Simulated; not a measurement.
# SrBr2 (Pnma): V_Br (site 2), q = −1, part 2 of 2

One charge state (−1) of a vacancy in SrBr2 (Pnma), run in a cell of 72 host atoms with 1 Br taken out.

Plane-wave PAW DFT, PBEsol; relaxation and single points of a defect supercell at fixed charge in a uniform background.

So far. Step 3 (Single point on the relaxed structure): Under PBEsol at the first k-point of a 2×2×2 shifted mesh, the highest filled state is spread over 7 of 71 atoms, and the lowest empty one, 1.04 eV above it, is spread over 62 of 71 atoms.

## Step 3: Single point on the relaxed structure (continued)

Smooth density of the lowest empty band in the ac plane at fractional y = 0.583, through the centre, with atoms of Sr and Br within 0.45 Å of it.

Ten steps, logarithmic in the rise over the least value, from '_' (0.08 × 1e-3 Å⁻³) to '@' (4.62 × 1e-3 Å⁻³), each cell a mean:
```
--======++**++==----==++++++====++++++****####**++--++##****++::
====--==####**==::----------====++++****####****====##%%**++++::
++++++==****++======--....__::==++************++====++##**==::--
******########**++==++##**++::::==++++--++****----======--====++
******########**++==##%%******----++==--**####==--==++====++++++
++******######****--==######++..--++++++++**++==------==----==++
++++******######****==::......--++++****####**++==++%%%%##**====
==++******########**++====--====++++******##**++--**%%%%****++--
==++++++********++==--====::..--==++******####**++--++##**++::::
==++++++++++++==----##%%%%##++::--++++**##########**++==--::--==
==============--::++%%%%++####++====++**######%%####**++========
--------==++++======****++++==----==++****########**==--====--::
..--==++##@@@@##++======--::::----==++++********==::++##%%##**..
--==++##@@@@%%##++************++++++++++******++--::**##======__
==++++++**##******################**++++****##**++==--==--::::--
++++++++**##%%%%%%%%%%%%%%%%%%@@%%##==####%%@@%%##**==--::--====
==++++**####%%%%%%%%%%%%@@@@@@@@@@@@****##%%@@%%##**++==========
==++****##%%%%@@@@@@@@@@@@@@@@@@@@@@%%****====++++++============
==++**####%%@@@@@@@@@@@@@@@@@@@@@@%%####**++==----==++++++==----
==++**####%%@@@@@@@@%%%%%%##########******++++--__++##******....
==++****##%%%%%%%%##**++==========++++++++**++++--::**####++..--
++++****######**++--==++==--::::--==++++**********++==========++
++++****##****++--**%%%%--****++==++++****##########**++++++++++
==++****####**++==**%%%%%%##**++++++++****########**==::::....--
```
Columns run along a (11.2 Å), rows up along c (15.4 Å). Atoms in or near the plane, at fractional coordinates: Sr at (0.18, 0.42), Sr at (0.63, 0.32), Br at (0.86, 0.19), Br at (0.89, 0.44), Br at (0.38, 0.05), Sr at (0.17, 0.93), Sr at (0.67, 0.82), Br at (0.39, 0.81), Br at (0.88, 0.69), Br at (0.89, 0.94), Br at (0.38, 0.56).

Electrostatic potential energy in the ac plane at fractional y = 0.583, through the centre, with atoms of Sr and Br within 0.45 Å of it. With pseudopotentials it is smooth inside the atoms' cores, unlike the true potential.

Values in eV, 13 rows by 16 columns, each cell a mean:
```
  5 -11 -53 -43  -1   6   7   9   9   8   8   8   5 -28 -54 -15
  6  -2 -28 -20   2   1  -5   4   7   0 -21 -14   2  -2 -12   2
  9   8   7   7   5 -28 -57 -18   4 -13 -58 -48  -2   7   8   9
  9   9   9   8   8   5   1   6   8   5   2   3   3 -25 -35  -2
  9   9   9   9   8   6   5   8   9   9   9   9   6 -19 -27   0
  9   9   8   8   4 -35 -52  -8   9   9   9   8   8   8   8   9
  8   5  -4  -6   3  -5 -10   5   9   9   9   9   7  -5 -19   0
  6  -4 -57 -63  -9   7   9   9   7   4   3   6   6 -23 -48 -13
  8   5  -3  -4   5   9  10   9   0 -42 -55 -13   5   8   7   9
 10   9   9   9   9  10  10   9   4 -17 -26  -2   4  -5  -1   8
 10  10   9   9   8   8   9   9   9   8   7   8  -6 -52 -40   3
  9   9   9   9   7 -10 -17   3   9   9   9   9   7   3   5   9
  8   6   3   4   3 -32 -45  -4   9  10   9   8   8   6   4   7
```
Columns run along a (11.2 Å; values clipped at the 3rd and 97th percentile), rows up along c (15.4 Å). Atoms in or near the plane, at fractional coordinates: Sr at (0.18, 0.42), Sr at (0.63, 0.32), Br at (0.86, 0.19), Br at (0.89, 0.44), Br at (0.38, 0.05), Sr at (0.17, 0.93), Sr at (0.67, 0.82), Br at (0.39, 0.81), Br at (0.88, 0.69), Br at (0.89, 0.94), Br at (0.38, 0.56).

## Step 4: One more run at this charge

The first relaxation is repeated from another random start, with a change in its input.

Contents of qm1.try0/input.yaml:

```yaml
crystal:
  lattice:
    - [11.2283681, 0.0, 0.0]
    - [0.0, 4.68556281, 0.0]
    - [0.0, 0.0, 7.70168959]
  atoms:
    - { symbol: Sr, position: [0.83182333, 0.25, 0.13628497] }
    - { symbol: Sr, position: [0.16817667, 0.75, 0.86371503] }
    - { symbol: Sr, position: [0.33182333, 0.25, 0.36371503] }
    - { symbol: Sr, position: [0.66817667, 0.75, 0.63628497] }
    - { symbol: Br, position: [0.39045606, 0.75, 0.61762279] }
    - { symbol: Br, position: [0.60954394, 0.25, 0.38237721] }
    - { symbol: Br, position: [0.12491414, 0.25, 0.6199282] }
    - { symbol: Br, position: [0.10954394, 0.25, 0.11762279] }
    - { symbol: Br, position: [0.62491414, 0.25, 0.8800718] }
    - { symbol: Br, position: [0.87508586, 0.75, 0.3800718] }
    - { symbol: Br, position: [0.89045606, 0.75, 0.88237721] }
    - { symbol: Br, position: [0.37508586, 0.75, 0.1199282] }
  supercell: [1, 3, 2]
  defects: [{ vacancy: 28 }]
total_charge: -1
basis:
  ecutwfc: 420
  xc_grid: 2
hamiltonian:
  xc: pbesol
  pseudopotentials: { kind: paw, paw: { folder: soft_1 }, xc_functional: pbe }
kpoints:
  mp_grid: { grid: [1, 1, 1], shift: [0.25, 0.25, 0.25] }
scf:
  occupations: { method: fixed }
  max_iter: 80
output:
  forces: true
  charged_corrections:
    epsilon: [3.26, 3.26, 3.29]
    static_epsilon: [6.43, 6.55, 6.35]
    defect_position: [0.390456, 0.583333, 0.308811]
relax:
  f_tol: 0.02
  max_steps: 40
  random_displacement: { amplitude: 0.15, seed: 1422 }
```

Command:

```console
> dft run input.yaml --threads 4 --pin off --max-ram 15073MiB --backend cpu --events-out ev --progress --plain --runs-dir out
```

The job ended after 3.5 min (4 threads of Arm Neoverse V2, shared host; peak memory 4.1 GiB).

The change under test: another random start. Keys that steer the run, such as step limits, occupations and the start, can differ too, as the input shows.

The steps of the relaxation:

| step | energy less that of the first step (eV) | largest force component (eV/Å) |
| --- | --- | --- |
| 1 | 0.0000 | 1.1748 |
| 2 | -2.5471 | 0.3161 |
| 3 | -2.9372 | 0.0856 |
| 4 | -2.9602 | 0.0213 |
| 5 | -2.9620 | 0.0223 |
| 6 | -2.9628 | 0.0063 |

The atoms that moved most (Å, from the sites as typed, ahead of the random displacement, the mean shift of all atoms taken out):

| atom | dx | dy | dz | length |
| --- | --- | --- | --- | --- |
| Sr28 | -0.440 | 0.001 | -0.007 | 0.440 |
| Sr26 | 0.173 | -0.001 | -0.222 | 0.281 |
| Sr27 | -0.015 | 0.170 | 0.134 | 0.217 |
| Sr50 | -0.012 | -0.171 | 0.133 | 0.217 |
| Br33 | -0.207 | 0.000 | 0.050 | 0.213 |
| Br30 | -0.100 | -0.085 | -0.017 | 0.133 |
| Br54 | -0.097 | 0.086 | -0.017 | 0.130 |
| Br53 | -0.033 | 0.085 | -0.025 | 0.094 |

With the change (another random start) the relaxation ends 0.000 eV below the first, level with it.

From the caveats of place-levels on the PBEsol run of this state at a 2×2×2 shifted mesh, each cut to its opening words:

- charge −1: its displacements don't fall off away from the defect: farther atoms stand 0.038 Å off the host's places

The relaxation ends 42 meV an atom lower than the displaced start, with a largest force component of 0.0063 eV/Å.

## Step 5: Summary of results

```yaml
charge: −1
total_moment: none, the run has no spin polarisation
energy_gained_in_the_first_finished_relaxation_of_this_state_as_set_up: 0.60 eV, from the randomly displaced start
largest_displacement_from_the_ideal_sites: 0.44 Å
atoms_nearest_to_the_centre: Sr 2.68, Sr 2.86, Sr 2.91, Sr 2.92, Br 3.83, Br 3.89, Br 3.89, Br 3.92, Br 3.92, Br 3.93 Å
correction_by_place_levels_image_charge_and_alignment_pbesol: 0.31 eV
highest_filled_state_at_the_first_k_point: spread over 7 of 71 atoms
lowest_empty_state_at_the_first_k_point: 1.04 eV above it, spread over 62 of 71 atoms
```

At charge −1 the cell relaxes by 0.60 eV from its start (a figure that depends in part on that start) in its first finished relaxation; after the last one (PBEsol) atoms stand up to 0.44 Å from the ideal sites; at the first k-point the highest filled state is spread over 7 of 71 atoms and the lowest empty one lies 1.04 eV above it. place-levels (PBEsol) holds charge −1 at 0 μB, and puts (0/−1) at 4.26 eV above the valence top, with a gap of 4.42 eV. The energy fell by 0.600 eV from the randomly displaced start; against the sites as typed, Sr28 ends farthest off, by 0.44 Å, once the mean shift is taken out. Against a neutral run at the same places, place-levels reads the difference in charge as narrow (1.37 Å where it is widest against the cell, wide from 1.94 Å); the carrier so read can be that of either run. With the change (another random start) the relaxation ends 0.000 eV below the first, level with it. Keep in mind: PBEsol makes the gap too small and tends to spread out bound carriers.

[Logs are printed without paths, hosts, clocks, repeated set-up lines and the standing remarks that a program may print on its own settings, such as how far it seeks lower states.]

[Hosts, paths, dates, database ids (printed as entryN), source tags and the programs' standing remarks are cut or masked in the printed files.]

[A defect's name tells the site on which it was built; relaxed atoms can leave that site.]

[For some hosts the program warned that the k-mesh of the response run may be too coarse for force constants and the static dielectric constant; such warnings are not shown here.]
